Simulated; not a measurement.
**One crystal, many levels of theory: BaTiO3 (Barioperovskite)**

Wanted: a ladder of band gaps for BaTiO3 (Barioperovskite), cheapest first.

Main program and level: unnamed code; density functionals, hybrids and G0W0, plane waves, PAW.

Most raw output is cut from this account.

In doubt: masses and optical values from hybrid runs of this build are listed as unsure (step 8), which bears on the screening that GW takes from such a start.

**1. The starting structure**

The structure is orthorhombic, space group Amm2 (No. 38). Conventional cell: a = 3.986 Å, b = 5.674 Å, c = 5.690 Å, α = 90.00°, β = 90.00°, γ = 90.00°. Ba has 12 O at 2.77 to 2.92 Å nearest. Nearest to Ti lie 6 O at 1.93 to 2.09 Å. Nearest to O lie 2 Ti at 2.00 Å and 4 Ba at 2.77 to 2.92 Å. Nearest to O lie 2 Ti at 1.93 to 2.09 Å and 4 Ba at 2.81 to 2.84 Å. Farther neighbours and most contacts between anions are not listed.

The cell and positions come from the Crystallography Open Database and are kept as given unless a step says otherwise. Spin-orbit coupling is left out unless a step names it. The default PAW set here is soft_2. Its files were made with PBE.

**2. LDA on the 6×6×6 mesh**

The cheap functional maps the bands first; the places of the edges decide which points the dearer methods must see.

This step: DFT, LDA, plane waves, PAW.

File input.yaml:

```yaml
crystal:
  lattice:
    - [3.9855, 0.0, 0.0]
    - [0.0, 2.8369, 2.84515]
    - [0.0, -2.8369, 2.84515]
  atoms:
    - { symbol: Ba, position: [0.0, 0.0, 0.0] }
    - { symbol: Ti, position: [0.5, 0.5124, 0.5124] }
    - { symbol: O, position: [0.0, 0.4874, 0.4874] }
    - { symbol: O, position: [0.5, 0.50524, 0.99184] }
    - { symbol: O, position: [0.5, 0.99184, 0.50524] }
kpoints:
  mp_grid: { grid: [6, 6, 6] }
  band_path:
    path:
      - [[0.0, 0.0, 0.0], [0.0, 0.5, 0.5], [0.0, 0.50144773, 0.49855227]]
      - [[0.0, 0.49855227, -0.49855227], [0.0, 0.0, 0.0], [0.5, 0.0, 0.0], [0.5, 0.49855227, -0.49855227]]
      - [[0.5, 0.50144773, 0.49855227], [0.5, 0.5, 0.5], [0.0, 0.5, 0.5]]
      - [[0.0, 0.0, 0.0], [0.0, 0.5, 0.0], [0.5, 0.5, 0.0], [0.5, 0.0, 0.0], [0.5, 0.5, 0.5]]
    npoints: 10
hamiltonian:
  xc: lda
scf:
  occupations: { method: fermi_dirac, width: 0.02 }
  n_extra_bands: 5
output:
  eigenvalues: true
  write_density: true
  write_potential: true
  elf: true
  volumetric_format: npy
```

Launch:

```sh
$ dft run input.yaml --threads 3 --pin off --max-ram 92160MiB --backend cuda --events-out ev --progress --plain --runs-dir out --devices 1 --max-vram 13GiB
```

The job ended after 5.7 s (1 × NVIDIA H100 80GB HBM3 (shared by 6 runs) with 3 threads of AMD EPYC 7R13 (Zen 3), shared host; peak memory 0.94 GiB).

This step gave:

- filled bands: 20
- gap: 1.826 eV
- valence top at: T
- conduction bottom at: Γ
- least direct gap: 1.989 eV

The gap is indirect, with the least direct gap 0.16 eV higher.

**3. LDA+SOC on the 6×6×6 mesh**

Spin-orbit coupling can split or shift the edges; a non-collinear run measures by how much.

This step: DFT, LDA with spin-orbit coupling, plane waves, PAW.

input.yaml, the sections that differ from step 2:

```yaml
kpoints:
  mp_grid: { grid: [6, 6, 6] }
  band_path:
    path:
      - [0.0, 0.0, 0.0]
      - [0.0, 0.5, 0.5]
      - [0.5, 0.0, 0.0]
      - [0.5, 0.49855227, -0.49855227]
      - [0.5, 0.50144773, 0.49855227]
    npoints: 1
scf:
  occupations: { method: fixed }
  n_extra_bands: 10
magnetization:
  noncollinear: true
  spin_orbit: true
# crystal, hamiltonian, output: as in step 2
```

The job ended after 8 s (1 × NVIDIA H100 80GB HBM3 (shared by 6 runs) with 3 threads; peak memory 1.1 GiB).

Numbers from this step:

```yaml
gap: 1.821 eV
valence_top_at: A_0
conduction_bottom_at: Γ
least_direct_gap: 1.954 eV
```

The gap is that of LDA.

**4. r2SCAN on the 6×6×6 mesh**

r2SCAN sits between gradient functionals and hybrids in what it does to gaps, at little more than semilocal cost.

This step: DFT, r2SCAN, plane waves, PAW.

input.yaml: that of step 3 with these lines changed.

```diff
@@ -22,14 +22,7 @@
 hamiltonian:
-  xc: lda
+  xc: r2scan
 scf:
   occupations: { method: fixed }
-  n_extra_bands: 10
-magnetization:
-  noncollinear: true
-  spin_orbit: true
+  n_extra_bands: 5
 output:
   eigenvalues: true
-  write_density: true
-  write_potential: true
-  elf: true
-  volumetric_format: npy
```

The job ended after 7.9 s (1 × NVIDIA H100 80GB HBM3 (shared by 6 runs) with 3 threads; peak memory 0.96 GiB).

Numbers from this step:

- gap: 2.262 eV
- valence top at: k = (-0.500, -0.500, -0.500)
- conduction bottom at: Γ
- least direct gap: 2.442 eV

The gap stands +0.44 eV against LDA.

**5. HSE06 on the 4×4×4 mesh**

The screened hybrid is the usual rung above semilocal functionals: a quarter of exact exchange, cut off beyond a few ångström.

This step: DFT, HSE06, plane waves, PAW.

input.yaml: that of step 4 with these lines changed.

```diff
@@ -12,3 +12,3 @@
 kpoints:
-  mp_grid: { grid: [6, 6, 6] }
+  mp_grid: { grid: [4, 4, 4] }
   band_path:
@@ -22,3 +22,3 @@
 hamiltonian:
-  xc: r2scan
+  xc: hse06
 scf:
```

Run time: 22 s. Hardware: 1 × NVIDIA H100 80GB HBM3 (shared by 6 runs) with 3 threads; peak memory 1.2 GiB.

This step gave:

| Property | Result |
| --- | --- |
| gap | 3.310 eV |
| valence top at | A_0 |
| conduction bottom at | Γ |
| least direct gap | 3.472 eV |

The gap stands +1.48 eV against LDA.

**6. PBE0 on the 4×4×4 mesh**

PBE0 keeps its quarter of exact exchange at all distances, which suits crystals with ε∞ near 4 best.

This step: DFT, PBE0, plane waves, PAW.

input.yaml: that of step 5 with these lines changed.

```diff
@@ -22,3 +22,3 @@
 hamiltonian:
-  xc: hse06
+  xc: pbe0
 scf:
```

It took 12 s on 1 × NVIDIA H100 80GB HBM3 (shared by 6 runs) with 3 threads; peak memory 1.2 GiB; 16 s of CPU time.

This step gave:

```
gap                  : 4.055 eV
valence top at       : A_0
conduction bottom at : Γ
least direct gap     : 4.205 eV
```

The gap stands +2.23 eV against LDA.

**7. G0W0@LDA, 4×4×4 mesh, 509 empty bands, screening to 230 eV**

Now the one-shot GW correction: screening in the RPA, then the self-energy of the levels asked for.

This step: G0W0 on LDA, plane waves, PAW.

File input.yaml:

```yaml
crystal:
  lattice:
    - [3.9855, 0.0, 0.0]
    - [0.0, 2.8369, 2.84515]
    - [0.0, -2.8369, 2.84515]
  atoms:
    - { symbol: Ba, position: [0.0, 0.0, 0.0] }
    - { symbol: Ti, position: [0.5, 0.5124, 0.5124] }
    - { symbol: O, position: [0.0, 0.4874, 0.4874] }
    - { symbol: O, position: [0.5, 0.50524, 0.99184] }
    - { symbol: O, position: [0.5, 0.99184, 0.50524] }
kpoints:
  mp_grid: { grid: [4, 4, 4] }
hamiltonian:
  xc: lda
scf:
  occupations: { method: fixed }
gw:
  n_empty_bands: 509
  ecut_chi: 230.0
  qp_bands: [v2, c2]
  qp_kpoints: band_edges
  screening: { model: contour_deformation }
```

The job ended after 55 s (1 × NVIDIA H100 80GB HBM3 (shared by 6 runs) with 3 threads; peak memory 2.1 GiB; 93 s of CPU time).

This step gave:

* bands summed: 529
* RPA ε∞ on this mesh (eigenvalues): 6.481, 6.547, 6.608
* plane waves in the screening matrix: 485
* G0W0 gap on the mesh: 3.471 eV
* k of the valence top: -0.5, -0.5, -0.5
* k of the conduction bottom: 0, 0, 0
* starting gap on the mesh: 1.817 eV
* least direct G0W0 gap on the computed points: 3.646 eV

The gap on the mesh goes from 1.82 eV to 3.47 eV, a correction of +1.65 eV. Between the two edge states, bare exchange in place of the xc potential would open the gap by 12.79 eV, and correlation takes back 11.14 eV.

**8. G0W0@HSE06, 4×4×4 mesh, 509 empty bands, screening to 230 eV**

One-shot GW remembers its start. Another functional's orbitals and levels show by how much.

This step: G0W0 on HSE06, plane waves, PAW.

input.yaml: that of step 7 with these lines changed.

```diff
@@ -14,3 +14,3 @@
 hamiltonian:
-  xc: lda
+  xc: hse06
 scf:
```

Elapsed: 82 s, on 1 × NVIDIA H100 80GB HBM3 (shared by 6 runs) with 3 threads; peak memory 2.5 GiB.

This step gave:

```
bands summed                                 : 529
RPA ε∞ on this mesh (eigenvalues)            : 4.606, 4.643, 4.665
plane waves in the screening matrix          : 485
G0W0 gap on the mesh                         : 3.671 eV
k of the valence top                         : -0.5, -0.5, -0.5
k of the conduction bottom                   : 0, 0, 0
starting gap on the mesh                     : 3.310 eV
least direct G0W0 gap on the computed points : 3.882 eV
```

Against the run with 4×4×4 mesh, 509 empty bands, screening to 230 eV on LDA, the gap moves by +0.20 eV, while the start moved by +1.49 eV.

**9. G0W0@r2SCAN, 4×4×4 mesh, 509 empty bands, screening to 230 eV**

This step: G0W0 on r2SCAN, plane waves, PAW.

input.yaml: that of step 8 with these lines changed.

```diff
@@ -14,3 +14,3 @@
 hamiltonian:
-  xc: hse06
+  xc: r2scan
 scf:
```

Run time: 62 s. Hardware: 1 × NVIDIA H100 80GB HBM3 (shared by 6 runs) with 3 threads; peak memory 2.3 GiB; 2 min of CPU time.

Numbers from this step:

```yaml
bands_summed: 529
rpa_eps_infinity_on_this_mesh_eigenvalues: 5.565, 5.619, 5.658
plane_waves_in_the_screening_matrix: 485
g0w0_gap_on_the_mesh: 3.359 eV
k_of_the_valence_top: -0.5, -0.5, -0.5
k_of_the_conduction_bottom: 0, 0, 0
starting_gap_on_the_mesh: 2.254 eV
least_direct_g0w0_gap_on_the_computed_points: 3.562 eV
```

Against the run with 4×4×4 mesh, 509 empty bands, screening to 230 eV on HSE06, the gap moves by −0.31 eV, while the start moved by −1.06 eV.

**10. Gap and cost by level**

Times are wall times on 1 × NVIDIA H100 80GB HBM3 (shared by 6 runs) with 3 threads of AMD EPYC 7R13 (Zen 3), shared host, good to a factor of about two. G0W0 rows are gaps on the mesh, lowered by the amount that the mesh misses the start's edges, a rough step that assumes the same correction there, and left as they are where G0W0 moved an edge. Each GW time includes its own self-consistent start, and the row with a band path holds that path's cost.

| level | mesh | empty bands, cutoff | gap (eV) | least direct gap (eV) | time |
| --- | --- | --- | --- | --- | --- |
| LDA | 6×6×6 | - | 1.83 | 1.99 | 5.7 s |
| LDA+SOC | 6×6×6 | - | 1.82 | 1.95 | 8 s |
| r2SCAN | 6×6×6 | - | 2.26 | 2.44 | 7.9 s |
| HSE06 | 4×4×4 | - | 3.31 | 3.47 | 22 s |
| PBE0 | 4×4×4 | - | 4.06 | 4.20 | 12 s |
| G0W0@LDA | 4×4×4 | 509, 230 eV | 3.47 | - | 55 s |
| G0W0@HSE06 | 4×4×4 | 509, 230 eV | 3.67 | - | 82 s |
| G0W0@r2SCAN | 4×4×4 | 509, 230 eV | 3.36 | - | 62 s |

**11. Summary of results**

```yaml
lda: 1.83 eV
lda_soc: 1.82 eV
r2scan: 2.26 eV
hse06: 3.31 eV
pbe0: 4.06 eV
g0w0_lda: 3.47 eV (529 bands)
g0w0_hse06: 3.67 eV (529 bands)
g0w0_r2scan: 3.36 eV (529 bands)
how_g0w0_is_read: gap on the mesh, lowered by the amount that the mesh misses the start's edges, a rough step that assumes the same correction there
known_limits: not at the basis limit; no spin-orbit coupling; coarse k mesh
```

What this shows: The lowest rung within 0.25 eV of G0W0@LDA is HSE06 (3.31 eV), though that yardstick moves with the start of G0W0. Of the functionals, HSE06 lies nearest G0W0@LDA (−0.16 eV), at 0.39 times its time. The G0W0 values span 0.31 eV over their starting points, which themselves span 1.49 eV. PBE0 lies 0.75 eV above HSE06, from the long-range exchange that HSE06 screens away. Spin-orbit coupling changes the LDA gap by −0.004 eV; only rows marked SOC hold it. Bands and cutoff are finite, so the gap is not at the basis limit. The miss can reach some tenths of an eV and take either sign; the mesh is an error of its own. The 4×4×4 mesh is coarse for this cell (its supercell is 16 Å along the shortest edge). The RPA ε∞ on it, from the LDA start, is 6.48, 6.55 and 6.61; such meshes misread the long-range screening, most where the gap is narrow.

[Paths, hosts, dates, memory and timing lines, banners, echoed tables and standing remarks are left out of the program output.]

[Logs are printed without paths, hosts, clocks, repeated set-up lines and the standing remarks that a program may print on its own settings, such as how far it seeks lower states.]

[Runs of the session that timed out or met a known fault of the program may be left out.]

[Cells called generated may have been cut or substituted from an entry of the Crystallography Open Database or the Materials Project.]

[Hosts, paths, dates, database ids (printed as entryN), source tags and the programs' standing remarks are cut or masked in the printed files.]
